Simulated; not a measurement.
# Boron (R-3m, 12 atoms a cell): a band-gap study from LDA to G0W0 at the band limit, part 2 of 2

Wanted: the gap of Boron (R-3m, 12 atoms a cell) by functionals, hybrids and G0W0, carried to the basis limit, with what remains uncertain.

Density functionals, hybrids, G0W0, plane waves, PAW. Known limits of the many-body steps: not at the basis limit.

So far. Step 9 (G0W0, 4×4×4 mesh, 564 empty bands, screening to 200 eV): Against the run with 4×4×4 mesh, 262 empty bands, screening to 120 eV, the gap moves by +0.06 eV. Step 10 (G0W0@HSE06, 4×4×4 mesh, 564 empty bands, screening to …): Against the run with 4×4×4 mesh, 564 empty bands, screening to 200 eV on LDA, the gap moves by +0.23 eV, while the start moved by +0.57 eV.

In doubt: masses and optical values from hybrid runs of this build are listed as unsure (steps 10, 13), which bears on the screening that GW takes from such a start.

## (11) G0W0@LDA, 4×4×4 mesh, 564 empty bands, screening to 200 eV, plasmon pole

A plasmon pole stands in for the full frequency dependence of the screening; this run shows what that costs in accuracy.

This step: G0W0 on LDA, plane waves, PAW.

Contents of input.yaml:

```yaml
crystal:
  lattice:
    - [2.45895, 1.4196754444, 4.1935]
    - [-2.45895, 1.4196754444, 4.1935]
    - [0.0, -2.8393508888, 4.1935]
  atoms:
    - { symbol: B, position: [0.01019, 0.65361, 0.01019] }
    - { symbol: B, position: [0.01019, 0.01019, 0.65361] }
    - { symbol: B, position: [0.65361, 0.01019, 0.01019] }
    - { symbol: B, position: [0.98981, 0.34639, 0.98981] }
    - { symbol: B, position: [0.34639, 0.98981, 0.98981] }
    - { symbol: B, position: [0.98981, 0.98981, 0.34639] }
    - { symbol: B, position: [0.22118, 0.6306, 0.22118] }
    - { symbol: B, position: [0.22118, 0.22118, 0.6306] }
    - { symbol: B, position: [0.6306, 0.22118, 0.22118] }
    - { symbol: B, position: [0.77882, 0.3694, 0.77882] }
    - { symbol: B, position: [0.3694, 0.77882, 0.77882] }
    - { symbol: B, position: [0.77882, 0.77882, 0.3694] }
kpoints:
  mp_grid: { grid: [4, 4, 4] }
hamiltonian:
  xc: lda
scf:
  occupations: { method: fixed }
gw:
  n_empty_bands: 564
  ecut_chi: 200.0
  qp_bands: [v4, c4]
  qp_kpoints: band_edges
  screening: { model: godby_needs }
```

The run is started by

```console
$ dft run input.yaml --threads 3 --pin off --max-ram 64512MiB --backend cuda --events-out ev --progress --plain --runs-dir out --devices 1 --max-vram 24GiB  # rebuilt from the run's record
```

Run time: 45 s. Hardware: 1 × NVIDIA H100 80GB HBM3 (shared by 3 runs) with 3 threads of AMD EPYC 7R13 (Zen 3), shared host; peak memory 4.5 GiB; 1.7 min of CPU time.

This step gave:

- bands summed: 582
- plasmon-pole fit frequency: 23.77 eV
- RPA ε∞ on this mesh (eigenvalues): 7.469, 10.25, 10.25
- plane waves in the screening matrix: 549
- G0W0 gap on the mesh: 1.904 eV
- k of the valence top: -0.5, -0.5, -0.5
- k of the conduction bottom: 0, 0, 0
- starting gap on the mesh: 1.442 eV
- least direct G0W0 gap on the computed points: 2.281 eV

Against the run with 4×4×4 mesh, 564 empty bands, screening to 200 eV, the gap moves by −0.03 eV.

## (12) G0W0@LDA, 4×4×4 mesh, 836 empty bands, screening to 260 eV, hard PAW files

Other atomic data (hard PAW) test the pseudisation: the cutoff goes from 420 to 710 eV, with the same valence electrons. Bands and screening cutoff change too, so the step is no clean test of the files.

input.yaml: that of step 11 with these lines changed.

```diff
@@ -22,2 +22,3 @@
   xc: lda
+  pseudopotentials: { kind: paw, source: dft }
 scf:
@@ -25,6 +26,6 @@
 gw:
-  n_empty_bands: 564
-  ecut_chi: 200.0
+  n_empty_bands: 836
+  ecut_chi: 260.0
   qp_bands: [v4, c4]
   qp_kpoints: band_edges
-  screening: { model: godby_needs }
+  screening: { model: contour_deformation }
```

The job ended after 39 s (1 × NVIDIA H100 80GB HBM3 (shared by 3 runs) with 3 threads; peak memory 3.4 GiB).

Numbers from this step:

| Property | Result |
| --- | --- |
| bands summed | 854 |
| RPA ε∞ on this mesh (eigenvalues) | 7.465, 10.25, 10.25 |
| plane waves in the screening matrix | 863 |
| G0W0 gap on the mesh | 1.954 eV |
| k of the valence top | -0.5, -0.5, -0.5 |
| k of the conduction bottom | 0, 0, 0 |
| starting gap on the mesh | 1.444 eV |
| least direct G0W0 gap on the computed points | 2.326 eV |

Against the run with 4×4×4 mesh, 564 empty bands, screening to 200 eV, the gap moves by +0.02 eV.

## (13) G0W0@PBE0, 4×4×4 mesh, 564 empty bands, screening to 200 eV

This step: G0W0 on PBE0, plane waves, PAW.

input.yaml: that of step 12 with these lines changed.

```diff
@@ -21,4 +21,3 @@
 hamiltonian:
-  xc: lda
-  pseudopotentials: { kind: paw, source: dft }
+  xc: pbe0
 scf:
@@ -26,4 +25,4 @@
 gw:
-  n_empty_bands: 836
-  ecut_chi: 260.0
+  n_empty_bands: 564
+  ecut_chi: 200.0
   qp_bands: [v4, c4]
```

It took 87 s on 1 × NVIDIA H100 80GB HBM3 (shared by 3 runs) with 3 threads; peak memory 2.2 GiB.

Numbers from this step:

```
bands summed                                 : 582
RPA ε∞ on this mesh (eigenvalues)            : 5.770, 7.459, 7.459
plane waves in the screening matrix          : 549
G0W0 gap on the mesh                         : 2.285 eV
k of the valence top                         : -0.5, -0.5, -0.5
k of the conduction bottom                   : 0, 0, 0
starting gap on the mesh                     : 2.676 eV
least direct G0W0 gap on the computed points : 2.671 eV
```

Against the run with 4×4×4 mesh, 564 empty bands, screening to 200 eV on HSE06, the gap moves by +0.12 eV, while the start moved by +0.67 eV.

## (14) The ladder

Times are wall times on 1 × NVIDIA H100 80GB HBM3 (shared by 3 runs) with 3 threads of AMD EPYC 7R13 (Zen 3), shared host, good to a factor of about two. G0W0 rows are gaps on the mesh, lowered by the amount that the mesh misses the start's edges, a rough step that assumes the same correction there.

| level | gap (eV) | least direct gap (eV) | time |
| --- | --- | --- | --- |
| LDA | 1.44 | 1.78 | 8 s |
| r2SCAN | 1.53 | 1.95 | 7.2 s |
| HSE06 | 2.01 | 2.40 | 14 s |
| PBE0 | 2.68 | 3.08 | 17 s |
| G0W0@LDA (92 empty bands) | 1.72 | - | 4 s |
| G0W0@LDA (262 empty bands) | 1.87 | - | 6.3 s |
| G0W0@LDA (564 empty bands) | 1.93 | - | 19 s |
| G0W0@HSE06 (564 empty bands) | 2.17 | - | 58 s |
| G0W0@LDA (564 empty bands, plasmon pole) | 1.90 | - | 45 s |
| G0W0@LDA (836 empty bands, hard PAW) | 1.95 | - | 39 s |
| G0W0@PBE0 (564 empty bands) | 2.28 | - | 87 s |

## (15) Adding up the best estimate

| term | eV | running total (eV) |
| --- | --- | --- |
| G0W0 on the mesh, top rung | 1.932 | 1.932 |
| to the limit, by a line in one over the bands through the two top rungs | +0.060 | 1.992 |

Changes that are not added in, each against a run with equal bands and cutoff:

| change | eV |
| --- | --- |
| start HSE06 | +0.23 |
| plasmon pole in place of full frequency | −0.03 |
| start PBE0 | +0.35 |

## (16) Summary of results

* LDA gap: 1.44 eV, indirect
* HSE06: 2.01 eV
* PBE0: 2.68 eV
* G0W0, top rung on the mesh: 1.93 eV
* best estimate, G0W0@LDA: 1.99 eV
* GW settings of the top rung: 4×4×4 mesh, 564 empty bands, screening to 200 eV
* known limits: one-shot GW, static lattice; one k mesh, untested

The best estimate for G0W0@LDA is 1.99 eV, indirect by LDA, against 1.44 eV at the start. The pair of rungs below gives a limit −0.03 eV away. On hard PAW files with 854 bands the gap on the mesh is 1.95 eV, against a limit of 1.99 eV on default PAW files; that run is itself short of its own limit, so the pair doesn't isolate the files. Of the changes left open the largest, +0.35 eV, comes from starting at PBE0. Among the functionals HSE06 comes nearest: +0.02 eV from the estimate. That ranking leans on the start chosen for G0W0. The RPA ε∞ on the GW mesh averages 9.3 against 9.4 from perturbation theory, which takes a denser mesh of its own and holds the xc response as well. All runs took 5.3 min, 81 % of it in G0W0.

[Paths, hosts, dates, memory and timing lines, banners, echoed tables and standing remarks are left out of the program output.]

[Logs are printed without paths, hosts, clocks, repeated set-up lines and the standing remarks that a program may print on its own settings, such as how far it seeks lower states.]

[Runs of the session that timed out or met a known fault of the program may be left out.]

[Cells called generated may have been cut or substituted from an entry of the Crystallography Open Database or the Materials Project.]

[Hosts, paths, dates, database ids (printed as entryN), source tags and the programs' standing remarks are cut or masked in the printed files.]
